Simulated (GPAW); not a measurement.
## Local fields in the dielectric function of BaS (Fm-3m)

What do local fields and a kernel do to the response of BaS (Fm-3m)?

Program: GPAW 26.7.0. Level of theory: PBE and many-body steps on it, plane waves. Results are calculated unless marked as measured.

## 1. The structure

Symmetry: Fm-3m, No. 225, cubic system. Conventional cell: a = 6.388 Å, b = 6.388 Å, c = 6.388 Å, α = 90.00°, β = 90.00°, γ = 90.00°. Nearest to Ba lie 6 S at 3.19 Å. Nearest to S lie 6 Ba at 3.19 Å. Farther neighbours and most contacts between anions are not listed.

As a file:

```xyz
2
Lattice="0.0000 3.1938 3.1938 3.1937 0.0000 3.1938 3.1937 3.1938 0.0000" Properties=species:S:1:pos:R:3 pbc="T T T"
Ba    0.0000    0.0000    0.0000
S     3.1937    3.1938    3.1938
```

The cell and positions come from the Crystallography Open Database and are kept as given unless a step says otherwise. Spin-orbit coupling is left out unless a step names it.

## 2. Empty states on the mesh, 8×8×8 mesh, 86 bands

This step: GPAW 26.7.0; DFT, PBE, plane waves, PAW.

The sums over transitions need many empty states on a uniform mesh; this step solves for them.

Input file run.py:

```python
import json
import numpy as np
from gpaw.mpi import world
from gpaw import GPAW

calc = GPAW('gs.gpw').fixed_density(kpts={'size': (8, 8, 8), 'gamma': True},
    nbands=100,
    convergence={'bands': 86},
    txt='nscf.txt')
calc.write('full.gpw', mode='all')
res = {}
kpts = calc.get_ibz_k_points()
res['kpts'] = kpts
res['eigenvalues'] = [calc.get_eigenvalues(kpt=k) for k in range(len(kpts))]
res['n_electrons'] = calc.get_number_of_electrons()

if world.rank == 0:
    with open('result.json', 'w') as f:
        json.dump(res, f, default=lambda x: x.tolist())
```

Run with:

```console
$ mpirun -n 4 gpaw python run.py
```

Numbers of over 12 decimals in the logs are rounded to 6 here.

Output:

```text
Diagonalizing LCAO Hamiltonian
Converting LCAO to pw mode
convergence criteria:
- Maximum integral of absolute [eigenst]ate change: 4e-08 eV^2 / valence electron
maximum number of iterations: 100

SCF iterations
|iter     |     time |      energy | eigst |  dens |
|iter:   1|  |             | +4.17 |       |
|iter:   2|  |             | +2.99 |       |
|iter:   3|  |             | +1.83 |       |
[...]
|iter:  12|  |             | -6.48 |       |
|iter:  13|  |             | -7.10 |       |
|iter:  14|  |             | -7.62c|       |
SCF steps: 14
  __  _  _
 | _ |_)|_||  |
 |__||  | ||/\| - 26.7.0

Input parameters:
  mode=PW(ecut=450.000000),
  convergence={'bands': 86},
  gpts=array([24, 24, 24]),
  kpts=MonkhorstPack(size=(8, 8, 8), gamma=True),
  maxiter=100,
  nbands=100,
  occupations=Occupations(name='fermi-dirac', width=0.001, fixmagmom=False),
  parallel={},
  xc=XC(name='PBE')
# Writing to full.gpw (mode='all')
  [... matrices ...]

timing:  # [seconds]
  Total: 0.037  # ━━━━━━━━━━━━━━━━━━━━━━━━━━━━━━━━━━━━━━━━━━━━━━━━━━━━━━━━━━━
```

It took 29 s on 4 MPI ranks of Arm Neoverse V2, shared host; peak memory 0.84 GiB.

This step gave:

- gap: 2.132 eV
- k of the valence top: 0, 0, 0
- k of the conduction bottom: 0.5, 0.5, 0
- least direct gap: 2.262 eV
- k points computed: 29
- lowest point of the top converged band, above the valence top: 57.2771 eV

On this mesh the gap is 2.132 eV.

## 3. RPA response

The response function is computed on a frequency grid, with local fields up to the given cutoff.

This step: linear response, RPA, on PBE, plane waves, PAW.

Input file run.py:

```python
import json
import numpy as np
from gpaw.mpi import world
from gpaw.response.df import DielectricFunction

df = DielectricFunction('full.gpw',
    ecut=50,
    nbands=86,
    eta=0.2,
    frequencies={'type': 'nonlinear', 'domega0': 0.05, 'omega2': 10.0},
    intraband=False,
    txt='df.txt')
res = {'optical': {}, 'eels': []}
for d in 'x':
    y0, y = df.get_dielectric_function(direction=d, xc='RPA', filename=None)
    res['optical'][d] = [y0.real, y0.imag, y.real, y.imag]
res['w'] = df.get_frequencies()
for q_c in [[0.125, 0, 0], [0.25, 0, 0], [0.5, 0, 0], [0.75, 0, 0], [1.25, 0, 0]]:
    res['eels'].append(df.get_eels_spectrum(q_c=q_c, xc='RPA', filename=None))

if world.rank == 0:
    with open('result.json', 'w') as f:
        json.dump(res, f, default=lambda x: x.tolist())
```

Run with:

```console
$ mpirun -n 4 gpaw python run.py
```

Output:

```text
Using integrator: PointIntegrator
NonLinearFrequencyDescriptor(from 0.000 to 88.113 eV, 380 points)
Nonperiodic BCs:  [False False False]
Using integrator: PointIntegrator
NonLinearFrequencyDescriptor(from 0.000 to 88.113 eV, 380 points)
Nonperiodic BCs:  [False False False]

Calculating chi0 body with:
    Ground state adapter containing:
    Number of spins: 1
    Number of kpoints: 512
    Number of irreducible kpoints: 29
    Number of completely occupied states: 8
    Number of partially occupied states: 8
    Occupied states memory: 1.6875 M / cpu

    Linear response parametrization:
    q_c: [0.0, 0.0, 0.0]
    Number of frequency points: 380
    Planewave cutoff: 50.0
    Number of bands: 86
    Number of planewaves: 59
    Broadening (eta): 0.2
    comm.size: 4
    kncomm.size: 4
    blockcomm.size: 1

    Memory estimate of potentially large arrays:
        chi0_wGG: 20.184021 M / cpu
Integrating chi0 body.

Symmetries of q_c:
    Direct symmetries (Uq -> q): 48
    Indirect symmetries (TUq -> q): 0
In total 48 allowed symmetries.

  [... matrices ...]
29 groups of equivalent kpoints. 94.3359375% reduction.

Integral kind: spectral function

Calculating chi0 optical extensions with:
    Ground state adapter containing:
    Number of spins: 1
    Number of kpoints: 512
    Number of irreducible kpoints: 29
    Number of completely occupied states: 8
    Number of partially occupied states: 8
    Occupied states memory: 1.6875 M / cpu

    Linear response parametrization:
    Number of frequency points: 380
    Planewave cutoff: 50.0
    Number of bands: 86
    Number of planewaves: 59
    Broadening (eta): 0.2
Integrating chi0 head and wings.

Symmetries of q_c:
    Direct symmetries (Uq -> q): 48
    Indirect symmetries (TUq -> q): 0
In total 48 allowed symmetries.

  [... matrices ...]
29 groups of equivalent kpoints. 94.3359375% reduction.

Integral kind: spectral function wings

Calculating chi0 body with:
    Ground state adapter containing:
    Number of spins: 1
    Number of kpoints: 512
    Number of irreducible kpoints: 29
    Number of completely occupied states: 8
    Number of partially occupied states: 8
    Occupied states memory: 1.6875 M / cpu

    Linear response parametrization:
    q_c: [0.125, 0.0, 0.0]
    Number of frequency points: 380
    Planewave cutoff: 50.0
    Number of bands: 86
    Number of planewaves: 59
    Broadening (eta): 0.2
    comm.size: 4
    kncomm.size: 4
    blockcomm.size: 1

    Memory estimate of potentially large arrays:
        chi0_wGG: 20.184021 M / cpu
Integrating chi0 body.

Symmetries of q_c:
    Direct symmetries (Uq -> q): 6
    Indirect symmetries (TUq -> q): 0
In total 6 allowed symmetries.

  [... matrices ...]
120 groups of equivalent kpoints. 76.5625% reduction.

Integral kind: spectral function

[... 4 further calls ...]
```

It took 24 s on 4 MPI ranks; peak memory 1.3 GiB; 97 s of CPU time.

This step gave:

| Item | Value |
| --- | --- |
| ε at zero frequency | 4.505 |
| the same without local fields | 5.289 |

The static value is 4.50.

The ε₂ has structure finer than the step of the table below, so its rows give means over 2 eV, whole bins alone (the curve runs from 0 to 39.8 eV). Peaks (eV: height): xx, no local fields 5.8: 7.28, 17.8: 2.58; xx, local fields 6.8: 6.22, 19.2: 1.45.

RPA, broadening 0.2 eV. Table of ε₂ by photon energy; means over each step:

```csv
photon energy (eV),"xx, no local fields","xx, local fields"
2,0.713,0.528
4,3.24,2.49
6,6.39,5.22
8,3.73,3.55
10,1.54,1.32
12,1.14,0.755
14,1.62,0.913
16,1.80,1.23
18,2.10,1.16
20,0.846,1.07
22,0.420,0.737
24,0.242,0.557
26,0.140,0.391
28,0.140,0.265
30,0.0956,0.273
32,0.0611,0.173
34,0.0561,0.131
36,0.0474,0.136
38,0.0292,0.0900
```

Optical limit, local fields. The loss function, xx by energy loss; read off at these points:

| energy loss (eV) | loss function, xx |
| --- | --- |
| 0.0 | 0 |
| 1.0 | 0.00279 |
| 2.0 | 0.0108 |
| 3.0 | 0.0487 |
| 4.0 | 0.0652 |
| 5.0 | 0.0954 |
| 6.0 | 0.141 |
| 7.0 | 0.171 |
| 8.0 | 0.262 |
| 9.0 | 0.564 |
| 10.0 | 0.787 |
| 10.6 | 1.00 |
| 11.0 | 0.812 |
| 11.4 | 0.995 |
| 12.0 | 0.967 |
| 13.0 | 0.482 |
| 14.0 | 0.324 |
| 15.0 | 0.429 |
| 16.0 | 0.558 |
| 17.0 | 0.569 |
| 18.0 | 0.573 |
| 19.0 | 0.576 |
| 20.0 | 0.947 |
| 21.0 | 0.990 |
| 22.0 | 1.20 |
| 23.0 | 1.10 |
| 24.0 | 1.33 |
| 24.2 | 1.34 |
| 25.0 | 1.22 |
| 26.0 | 1.28 |
| 26.2 | 1.32 |
| 27.0 | 0.989 |
| 28.0 | 0.708 |
| 29.0 | 0.678 |
| 30.0 | 0.682 |
| 30.4 | 0.785 |
| 31.0 | 0.650 |
| 32.0 | 0.447 |
| 33.0 | 0.345 |
| 34.0 | 0.302 |
| 35.0 | 0.260 |
| 36.0 | 0.324 |
| 37.0 | 0.210 |
| 38.0 | 0.179 |
| 39.0 | 0.159 |

The -Im 1/eps(q) has structure finer than the step of the table below, so its rows give means over 2 eV, whole bins alone (the curve runs from 0 to 39.8 eV). Peaks (eV: height): q = 0.213 1/A 12.0: 0.935, 24.2: 1.34; q = 0.426 1/A 11.4: 0.864, 24.2: 1.27; q = 0.852 1/A 11.0: 0.607, 23.8: 1.08; q = 1.278 1/A 10.8: 0.279, 25.8: 0.840; q = 2.130 1/A 7.2: 0.0927, 26.4: 0.414, 33.8: 0.461, 36.0: 0.446.

RPA, local fields; q along the first reciprocal vector. -Im 1/eps(q) against energy loss; means over each step:

```csv
energy loss (eV),q = 0.213 1/A,q = 0.426 1/A,q = 0.852 1/A,q = 1.278 1/A,q = 2.130 1/A
2,0.0140,0.00808,0.00377,0.00360,0.00188
4,0.0656,0.0565,0.0373,0.0334,0.0186
6,0.126,0.120,0.113,0.0924,0.0554
8,0.299,0.303,0.247,0.149,0.0713
10,0.726,0.637,0.404,0.205,0.0429
12,0.791,0.720,0.461,0.244,0.0804
14,0.397,0.415,0.409,0.269,0.105
16,0.539,0.554,0.564,0.421,0.144
18,0.605,0.629,0.686,0.578,0.218
20,0.839,0.810,0.705,0.587,0.254
22,1.07,1.01,0.869,0.687,0.294
24,1.26,1.24,1.02,0.784,0.329
26,1.20,1.13,0.979,0.791,0.395
28,0.747,0.759,0.769,0.679,0.367
30,0.697,0.702,0.711,0.710,0.397
32,0.468,0.485,0.525,0.567,0.416
34,0.293,0.318,0.396,0.475,0.426
36,0.278,0.282,0.315,0.399,0.411
38,0.179,0.192,0.232,0.305,0.401
```

## 4. ALDA response

This step: linear response, ALDA, on PBE, plane waves, PAW.

Changes to run.py since step 3:

```diff
@@ -14,7 +14,7 @@
 for d in 'x':
-    y0, y = df.get_dielectric_function(direction=d, xc='RPA', filename=None)
+    y0, y = df.get_dielectric_function(direction=d, xc='ALDA', filename=None)
     res['optical'][d] = [y0.real, y0.imag, y.real, y.imag]
 res['w'] = df.get_frequencies()
-for q_c in [[0.125, 0, 0], [0.25, 0, 0], [0.5, 0, 0], [0.75, 0, 0], [1.25, 0, 0]]:
-    res['eels'].append(df.get_eels_spectrum(q_c=q_c, xc='RPA', filename=None))
+for q_c in [[0.5, 0, 0]]:
+    res['eels'].append(df.get_eels_spectrum(q_c=q_c, xc='ALDA', filename=None))
```

Run with:

```console
$ mpirun -n 4 gpaw python run.py
```

Output:

```text
Using integrator: PointIntegrator
NonLinearFrequencyDescriptor(from 0.000 to 88.113 eV, 380 points)
Nonperiodic BCs:  [False False False]
Using integrator: PointIntegrator
NonLinearFrequencyDescriptor(from 0.000 to 88.113 eV, 380 points)
Nonperiodic BCs:  [False False False]

Calculating chi0 body with:
    Ground state adapter containing:
    Number of spins: 1
    Number of kpoints: 512
    Number of irreducible kpoints: 29
    Number of completely occupied states: 8
    Number of partially occupied states: 8
    Occupied states memory: 1.6875 M / cpu

    Linear response parametrization:
    q_c: [0.0, 0.0, 0.0]
    Number of frequency points: 380
    Planewave cutoff: 50.0
    Number of bands: 86
    Number of planewaves: 59
    Broadening (eta): 0.2
    comm.size: 4
    kncomm.size: 4
    blockcomm.size: 1

    Memory estimate of potentially large arrays:
        chi0_wGG: 20.184021 M / cpu
Integrating chi0 body.

Symmetries of q_c:
    Direct symmetries (Uq -> q): 48
    Indirect symmetries (TUq -> q): 0
In total 48 allowed symmetries.

  [... matrices ...]
29 groups of equivalent kpoints. 94.3359375% reduction.

Integral kind: spectral function

Calculating chi0 optical extensions with:
    Ground state adapter containing:
    Number of spins: 1
    Number of kpoints: 512
    Number of irreducible kpoints: 29
    Number of completely occupied states: 8
    Number of partially occupied states: 8
    Occupied states memory: 1.6875 M / cpu

    Linear response parametrization:
    Number of frequency points: 380
    Planewave cutoff: 50.0
    Number of bands: 86
    Number of planewaves: 59
    Broadening (eta): 0.2
Integrating chi0 head and wings.

Symmetries of q_c:
    Direct symmetries (Uq -> q): 48
    Indirect symmetries (TUq -> q): 0
[...]
(0,0)   1.00000000  0.99998611  yes
      (1,-1)  0.00000000  0.00000000  yes
      (1,0)   0.00000000  0.00000000  yes
[...]
In total: 1.000000 of the surface norm square is covered on average
      In total: 1.000000 of the surface norm square could be covered on average

    RSHE of atom 1
      (l,m)   max weight  avg weight  included
[...]
In total: 1.000000 of the surface norm square is covered on average
      In total: 1.000000 of the surface norm square could be covered on average

  [... matrices ...]

Calculating chi0 body with:
    Ground state adapter containing:
    Number of spins: 1
    Number of kpoints: 512
    Number of irreducible kpoints: 29
    Number of completely occupied states: 8
    Number of partially occupied states: 8
    Occupied states memory: 1.6875 M / cpu

    Linear response parametrization:
    q_c: [0.5, 0.0, 0.0]
    Number of frequency points: 380
    Planewave cutoff: 50.0
    Number of bands: 86
    Number of planewaves: 52
    Broadening (eta): 0.2
    comm.size: 4
    kncomm.size: 4
    blockcomm.size: 1

    Memory estimate of potentially large arrays:
        chi0_wGG: 15.6787109375 M / cpu
Integrating chi0 body.

Symmetries of q_c:
    Direct symmetries (Uq -> q): 12
    Indirect symmetries (TUq -> q): 0
In total 12 allowed symmetries.

  [... matrices ...]
65 groups of equivalent kpoints. 87.3046875% reduction.

Integral kind: spectral function

Calculating ALDA kernel
Calculating f(G)
    Calculating PAW corrections

    RSHE of atom 0
      (l,m)   max weight  avg weight  included
[...]
[... further lines of this kind ...]
      In total: 1.000000 of the surface norm square is covered on average
      In total: 1.000000 of the surface norm square could be covered on average

    RSHE of atom 1
      (l,m)   max weight  avg weight  included
[...]
(4,-2)  0.00000000  0.00000000  yes
      (4,-1)  0.00000000  0.00000000  yes
      In total: 1.000000 of the surface norm square is covered on average
      In total: 1.000000 of the surface norm square could be covered on average
```

The job ended after 8.7 s (4 MPI ranks; peak memory 1.3 GiB).

Numbers from this step:

| Item | Value |
| --- | --- |
| ε at zero frequency | 4.757 |
| the same without local fields | 5.289 |

The static value is 4.76.

The ε₂ has structure finer than the step of the table below, so its rows give means over 2 eV, whole bins alone (the curve runs from 0 to 39.8 eV). Peaks (eV: height): xx, no local fields 5.8: 7.28, 17.8: 2.58; xx, local fields 5.8: 6.49, 15.0: 1.48.

ALDA, broadening 0.2 eV. ε₂ against photon energy; means over each step:

| photon energy (eV) | xx, no local fields | xx, local fields |
| --- | --- | --- |
| 2 | 0.713 | 0.601 |
| 4 | 3.24 | 2.85 |
| 6 | 6.39 | 5.67 |
| 8 | 3.73 | 3.39 |
| 10 | 1.54 | 1.29 |
| 12 | 1.14 | 0.817 |
| 14 | 1.62 | 1.08 |
| 16 | 1.80 | 1.32 |
| 18 | 2.10 | 1.24 |
| 20 | 0.846 | 1.11 |
| 22 | 0.420 | 0.767 |
| 24 | 0.242 | 0.519 |
| 26 | 0.140 | 0.339 |
| 28 | 0.140 | 0.245 |
| 30 | 0.0956 | 0.235 |
| 32 | 0.0611 | 0.139 |
| 34 | 0.0561 | 0.110 |
| 36 | 0.0474 | 0.114 |
| 38 | 0.0292 | 0.0728 |

## 5. RPA response, local-field cutoff (8×8×8 mesh, 86 bands, screening to 5 eV, broadening 0.2 eV)

This step: linear response, RPA, on PBE, plane waves, PAW.

Changes to run.py since step 4:

```diff
@@ -6,3 +6,3 @@
 df = DielectricFunction('full.gpw',
-    ecut=50,
+    ecut=5,
     nbands=86,
@@ -14,3 +14,3 @@
 for d in 'x':
-    y0, y = df.get_dielectric_function(direction=d, xc='ALDA', filename=None)
+    y0, y = df.get_dielectric_function(direction=d, xc='RPA', filename=None)
     res['optical'][d] = [y0.real, y0.imag, y.real, y.imag]
@@ -18,3 +18,3 @@
 for q_c in [[0.5, 0, 0]]:
-    res['eels'].append(df.get_eels_spectrum(q_c=q_c, xc='ALDA', filename=None))
+    res['eels'].append(df.get_eels_spectrum(q_c=q_c, xc='RPA', filename=None))
```

Run with:

```console
$ mpirun -n 4 gpaw python run.py
```

Output:

```text
Using integrator: PointIntegrator
NonLinearFrequencyDescriptor(from 0.000 to 88.113 eV, 380 points)
Nonperiodic BCs:  [False False False]
Using integrator: PointIntegrator
NonLinearFrequencyDescriptor(from 0.000 to 88.113 eV, 380 points)
Nonperiodic BCs:  [False False False]

Calculating chi0 body with:
    Ground state adapter containing:
    Number of spins: 1
    Number of kpoints: 512
    Number of irreducible kpoints: 29
    Number of completely occupied states: 8
    Number of partially occupied states: 8
    Occupied states memory: 1.6875 M / cpu

    Linear response parametrization:
    q_c: [0.0, 0.0, 0.0]
    Number of frequency points: 380
    Planewave cutoff: 5.0
    Number of bands: 86
    Number of planewaves: 1
    Broadening (eta): 0.2
    comm.size: 4
    kncomm.size: 4
    blockcomm.size: 1

    Memory estimate of potentially large arrays:
        chi0_wGG: 0.00579834 M / cpu
Integrating chi0 body.

Symmetries of q_c:
    Direct symmetries (Uq -> q): 48
    Indirect symmetries (TUq -> q): 0
In total 48 allowed symmetries.

  [... matrices ...]
29 groups of equivalent kpoints. 94.3359375% reduction.

Integral kind: spectral function

Calculating chi0 optical extensions with:
    Ground state adapter containing:
    Number of spins: 1
    Number of kpoints: 512
    Number of irreducible kpoints: 29
    Number of completely occupied states: 8
    Number of partially occupied states: 8
    Occupied states memory: 1.6875 M / cpu

    Linear response parametrization:
    Number of frequency points: 380
    Planewave cutoff: 5.0
    Number of bands: 86
    Number of planewaves: 1
    Broadening (eta): 0.2
Integrating chi0 head and wings.

Symmetries of q_c:
    Direct symmetries (Uq -> q): 48
    Indirect symmetries (TUq -> q): 0
In total 48 allowed symmetries.

  [... matrices ...]
29 groups of equivalent kpoints. 94.3359375% reduction.

Integral kind: spectral function wings

Calculating chi0 body with:
    Ground state adapter containing:
    Number of spins: 1
    Number of kpoints: 512
    Number of irreducible kpoints: 29
    Number of completely occupied states: 8
    Number of partially occupied states: 8
    Occupied states memory: 1.6875 M / cpu

    Linear response parametrization:
    q_c: [0.5, 0.0, 0.0]
    Number of frequency points: 380
    Planewave cutoff: 5.0
    Number of bands: 86
    Number of planewaves: 2
    Broadening (eta): 0.2
    comm.size: 4
    kncomm.size: 4
    blockcomm.size: 1

    Memory estimate of potentially large arrays:
        chi0_wGG: 0.023193359375 M / cpu
Integrating chi0 body.

Symmetries of q_c:
    Direct symmetries (Uq -> q): 12
    Indirect symmetries (TUq -> q): 0
In total 12 allowed symmetries.

  [... matrices ...]
65 groups of equivalent kpoints. 87.3046875% reduction.

Integral kind: spectral function
```

The job ended after 7.1 s (4 MPI ranks; peak memory 1.1 GiB; 28 s of CPU time).

This step gave:

- ε at zero frequency: 5.289
- the same without local fields: 5.289

The static value is 5.29.

RPA, broadening 0.2 eV. ε₂ against photon energy; read off at these points:

| photon energy (eV) | xx, no local fields | xx, local fields |
| --- | --- | --- |
| 0.0 | 0 | 0 |
| 1.0 | 0.0780 | 0.0780 |
| 2.0 | 0.392 | 0.392 |
| 3.0 | 2.12 | 2.12 |
| 4.0 | 3.32 | 3.32 |
| 5.0 | 4.49 | 4.49 |
| 5.8 | 7.28 | 7.28 |
| 6.0 | 6.77 | 6.77 |
| 6.6 | 7.11 | 7.11 |
| 7.0 | 6.22 | 6.22 |
| 8.0 | 3.36 | 3.36 |
| 9.0 | 1.64 | 1.64 |
| 10.0 | 1.50 | 1.50 |
| 11.0 | 1.59 | 1.59 |
| 12.0 | 0.957 | 0.957 |
| 13.0 | 1.24 | 1.24 |
| 14.0 | 1.92 | 1.92 |
| 15.0 | 1.72 | 1.72 |
| 16.0 | 1.80 | 1.80 |
| 17.0 | 2.30 | 2.30 |
| 17.8 | 2.58 | 2.58 |
| 18.0 | 2.36 | 2.36 |
| 19.0 | 1.32 | 1.32 |
| 20.0 | 0.887 | 0.887 |
| 21.0 | 0.549 | 0.549 |
| 22.0 | 0.385 | 0.385 |
| 23.0 | 0.328 | 0.328 |
| 24.0 | 0.229 | 0.229 |
| 25.0 | 0.192 | 0.192 |
| 26.0 | 0.136 | 0.136 |
| 27.0 | 0.119 | 0.119 |
| 28.0 | 0.150 | 0.150 |
| 29.0 | 0.126 | 0.126 |
| 30.0 | 0.106 | 0.106 |
| 31.0 | 0.0632 | 0.0632 |
| 32.0 | 0.0657 | 0.0657 |
| 33.0 | 0.0531 | 0.0531 |
| 34.0 | 0.0550 | 0.0550 |
| 35.0 | 0.0609 | 0.0609 |
| 36.0 | 0.0467 | 0.0467 |
| 37.0 | 0.0308 | 0.0308 |
| 38.0 | 0.0293 | 0.0293 |
| 39.0 | 0.0266 | 0.0266 |

(Part 1 of 2 ends here.)

[Paths, hosts, dates, memory and timing lines, banners, echoed tables and standing remarks are left out of the program output.]

[Logs are printed without paths, hosts, clocks, repeated set-up lines and the standing remarks that a program may print on its own settings, such as how far it seeks lower states.]

[Runs of the session that timed out or met a known fault of the program may be left out.]

[Hosts, paths, dates, database ids (printed as entryN), source tags and the programs' standing remarks are cut or masked in the printed files.]
